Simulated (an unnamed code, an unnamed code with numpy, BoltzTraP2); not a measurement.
# Carriers in BeS, part 4 of 4

Wanted: the gap, valleys, effective masses and constant-relaxation-time transport of BeS.

unnamed code; DFT LDA, scalar-relativistic, plane waves, PAW.

So far, gap on the ground-state mesh (eV): step 2 (a first look on a coarse mesh) 2.90; step 3 (relaxation) 2.82; step 5 (band mesh and path) 2.82; step 6 (effective masses) 2.82. Also hole density-of-states mass at 300 K (m_e): step 7 (transport from the interpolated bands) 2.04.

The database entry behind the starting cell differs from later determinations by our own check (0.1 to 0.3 % short, probably kX units), so it need not match the best structure at ambient conditions.

### 8. BoltzTraP2 (continued)

Resolved: 1.6 or more steps of the interpolation mesh to the thermal or Fermi wavevector, and some 400 points in the thermal shell; interpolated between the rows of .condtens and .halltens to the stated doping; x, y and z agree. Transport, by row:

```
T (K)  doping (cm^-3, + holes)  mu - E_VBM (eV)  S x (uV/K)  sigma/tau x (1/(Ω m s))  kappa_e/tau x (W/(m K s))  R_H xyz, B along z (cm³/C)  resolved by the mesh
  250                 -1.00e21            3.232       -21.9                  6.64e19                    4.02e14                    -0.00568                   yes
  250                 -3.00e20            3.014       -48.1                  2.18e19                    1.29e14                     -0.0192                    no
  250                 -1.00e20            2.913       -85.7                  7.54e18                    4.23e13                     -0.0585                    no
  250                 -3.00e19            2.855      -164.7                  2.37e18                    1.13e13                      -0.191                    no
  250                 -1.00e19            2.821      -251.8                  7.79e17                    3.62e12                      -0.584                    no
  250                 -1.00e18            2.766      -445.3                  7.71e16                    3.58e11                       -5.92                    no
  250                  1.00e18           0.0855       575.9                  4.78e16                    2.07e11                        5.31                   yes
  250                  1.00e19           0.0348       378.5                  4.79e17                    2.08e12                       0.528                   yes
  250                  3.00e19           0.0087       285.7                  1.44e18                    6.26e12                       0.174                   yes
  250                  1.00e20          -0.0249         187                  4.80e18                    2.15e13                      0.0505                    no
  250                  3.00e20          -0.0698       106.2                  1.40e19                    7.10e13                      0.0163                    no
  250                  1.00e21          -0.1642        52.1                  4.30e19                    2.49e14                     0.00475                   yes
  500                 -1.00e21            3.228       -43.4                  6.62e19                    7.79e14                    -0.00564                   yes
  500                 -3.00e20            3.006       -89.3                  2.16e19                    2.36e14                     -0.0192                   yes
  500                 -1.00e20            2.897      -154.3                  7.44e18                    7.58e13                      -0.058                    no
  500                 -3.00e19            2.821        -245                  2.28e18                    2.17e13                      -0.193                   yes
  500                 -1.00e19            2.766        -336                  7.62e17                    7.09e12                       -0.58                   yes
  500                 -1.00e18            2.663      -532.8                  7.63e16                    7.01e11                       -5.81                   yes
  500                  1.00e18           0.2204       656.8                  4.60e16                    3.94e11                        4.96                   yes
  500                  1.00e19           0.1204       458.7                  4.60e17                    3.96e12                       0.496                   yes
  500                  3.00e19           0.0714       364.7                  1.38e18                    1.19e13                       0.165                   yes
  500                  1.00e20           0.0138       263.2                  4.56e18                    4.05e13                       0.049                   yes
  500                  3.00e20          -0.0497       175.6                  1.34e19                    1.27e14                      0.0161                   yes
  500                  1.00e21          -0.1556        96.3                  4.24e19                    4.47e14                     0.00473                   yes
  750                 -1.00e21            3.221       -64.4                  6.56e19                    1.12e15                    -0.00562                   yes
  750                 -3.00e20            2.992      -124.8                  2.13e19                    3.30e14                     -0.0191                   yes
  750                 -1.00e20            2.869      -200.9                  7.30e18                    1.07e14                     -0.0578                   yes
  750                 -3.00e19            2.771        -297                  2.22e18                    3.13e13                      -0.193                   yes
  750                 -1.00e19            2.695      -389.5                  7.42e17                    1.03e13                      -0.579                   yes
  750                 -1.00e18            2.543      -586.8                  7.44e16                    1.03e12                       -5.79                   yes
  750                  1.00e18           0.3719       706.6                  4.41e16                    5.72e11                        4.87                   yes
  750                  1.00e19           0.2225       508.5                  4.41e17                    5.75e12                       0.487                   yes
  750                  3.00e19           0.1501       414.2                  1.32e18                    1.73e13                       0.162                   yes
  750                  1.00e20           0.0676         312                  4.38e18                    5.82e13                      0.0484                   yes
  750                  3.00e20          -0.0169       221.8                  1.30e19                    1.78e14                       0.016                   yes
  750                  1.00e21          -0.1401       133.1                  4.15e19                    6.19e14                     0.00476                   yes
```

### 9. Transport again, with the gap or the interpolation changed

Another number of star functions tests whether the interpolation has settled.

This step: DFT LDA, scalar-relativistic, plane waves, PAW (unnamed code with numpy post-processing).

This step gave:

```yaml
hole_density_of_states_mass_at_300_k: 2.07 m_e, all valleys
electron_density_of_states_mass_at_300_k: 0.86 m_e, all valleys; rough where light
```

Mean of the diagonal. Table of Seebeck coefficient by n-type doping:

| n-type doping (cm^-3) | 300 K (μV/K) | 600 K (μV/K) | 900 K (μV/K) |
| --- | --- | --- | --- |
| 1.0e17 | -662 | -753 | -808 |
| 1.0e18 | -464 | -555 | -610 |
| 3.0e18 | -370 | -460 | -516 |
| 1.0e19 | -269 | -358 | -412 |
| 3.0e19 | -181 | -266 | -320 |
| 1.0e20 | - | -173 | -222 |
| 3.0e20 | -55.4 | -104 | -143 |
| 1.0e21 | -26.1 | -51.9 | -76.7 |

Mean of the diagonal. The Seebeck coefficient by p-type doping:

```csv
p-type doping (cm^-3),300 K (μV/K),600 K (μV/K),900 K (μV/K)
1.0e17,794,875,926
1.0e18,596,677,728
3.0e18,502,582,633
1.0e19,398,479,530
3.0e19,304,384,435
1.0e20,204,283,333
3.0e20,120,194,242
1.0e21,60,111,151
```

Settings: bands on 24×24×24 points, 558 star functions (1 a point), sums on 81×81×81; no shift of the gap.

For p-type 1e18 cm⁻³ at 900 K the Seebeck coefficient goes from 730 to 728 µV/K.

### 10. Summary of results

| Item | Value |
| --- | --- |
| gap | 2.825 eV, indirect |
| valence-band maximum | Γ |
| conduction-band minimum | X |
| electron masses (mₑ) | 0.276, 0.276, 0.798 |
| electron valleys | 3 |
| hole masses along [100], from the top branch down (mₑ) | 0.527, 0.527, 0.337 |
| hole masses along [111], from the top branch down (mₑ) | 1.27, 1.27, 0.193 |
| Seebeck coefficient at 300 K, n-type 1e19 cm⁻³ (x, y, z) | -271, -271, -271 µV/K |
| Seebeck coefficient at 300 K, p-type 1e19 cm⁻³ (x, y, z) | 399, 399, 399 µV/K |

In words: BeS has an indirect gap of 2.82 eV at this level, from Γ to X, with conductivity masses of 0.35 mₑ (from the curvature) for electrons and 0.59 mₑ (thermal average) for holes. The conduction valley is anisotropic: its heaviest mass is 2.9 times its lightest. The valence top is 3-fold degenerate, so holes have several branches whose masses depend on direction. At 1e20 cm⁻³ and 300 K the power factor over τ is larger for holes, by a factor of 2.4; equal relaxation times are assumed, which favours heavy bands. Between 1e17 and 1e18 cm⁻³ the Seebeck coefficient of holes falls by 198 µV/K, the (k/e) ln 10 = 198 µV/K a decade of a non-degenerate gas. Semilocal functionals usually give gaps that are too small, and light masses that are too light along with them. Without spin–orbit coupling the valence top is threefold; the coupling would split off one band and change the heavy-hole masses.

Measured cost of this study's runs, whether or not they are used above (BeS, 2 atoms), all on 2 threads of Arm Neoverse V2, shared host:

| program | run | level | k-mesh | cutoff | dense mesh | runs | wall time |
| --- | --- | --- | --- | --- | --- | --- | --- |
| unnamed code | SCF | LDA | 6×6×6 | 420 eV | – | 2 | 0.32 to 0.59 s each |
| unnamed code | cell relaxation | LDA | 8×8×8 | 420 eV | – | 2 | 1 to 2.2 s each |
| unnamed code | SCF, dense-mesh levels and bands, from a saved state | LDA | 8×8×8 | 420 eV | 24×24×24 | 1 | 4.1 s |
| unnamed code | SCF and states at listed k-points, from a saved state | LDA | 8×8×8 | 420 eV | – | 1 | 1.4 s |
| BoltzTraP2 | BoltzTraP2 interpolation and integration | LDA | – | – | 24×24×24 | 1 | 9 s |
| unnamed code | SCF and states at listed k-points | LDA | 6×6×6 | 420 eV | – | 4 | 0.5 to 0.98 s each |
| unnamed code | relaxation of atoms and states at listed k-points | LDA | 6×6×6 | 420 eV | – | 2 | 1.6 to 1.7 s each |
| unnamed code | DFPT phonons | LDA | 8×8×8 | 420 eV | – | 1 | 7.4 s |
| unnamed code | SCF | r2SCAN | 8×8×8 | 500 eV | – | 1 | 1.4 s |
| unnamed code | SCF, dense-mesh levels and bands, from a saved state | r2SCAN | 8×8×8 | 500 eV | 20×20×20 | 1 | 6.3 s |
| unnamed code | SCF and states at listed k-points, from a saved state | r2SCAN | 8×8×8 | 500 eV | – | 1 | 3.2 s |
| BoltzTraP2 | BoltzTraP2 interpolation and integration | r2SCAN | – | – | 20×20×20 | 1 | 8 s |

[Launcher and loader lines and one remark on files are left out of these logs.]

[Logs are printed without paths, hosts, clocks, repeated set-up lines and the standing remarks that a program may print on its own settings, such as how far it seeks lower states.]

[Hosts, paths, dates, database ids (printed as entryN), source tags and the programs' standing remarks are cut or masked in the printed files.]
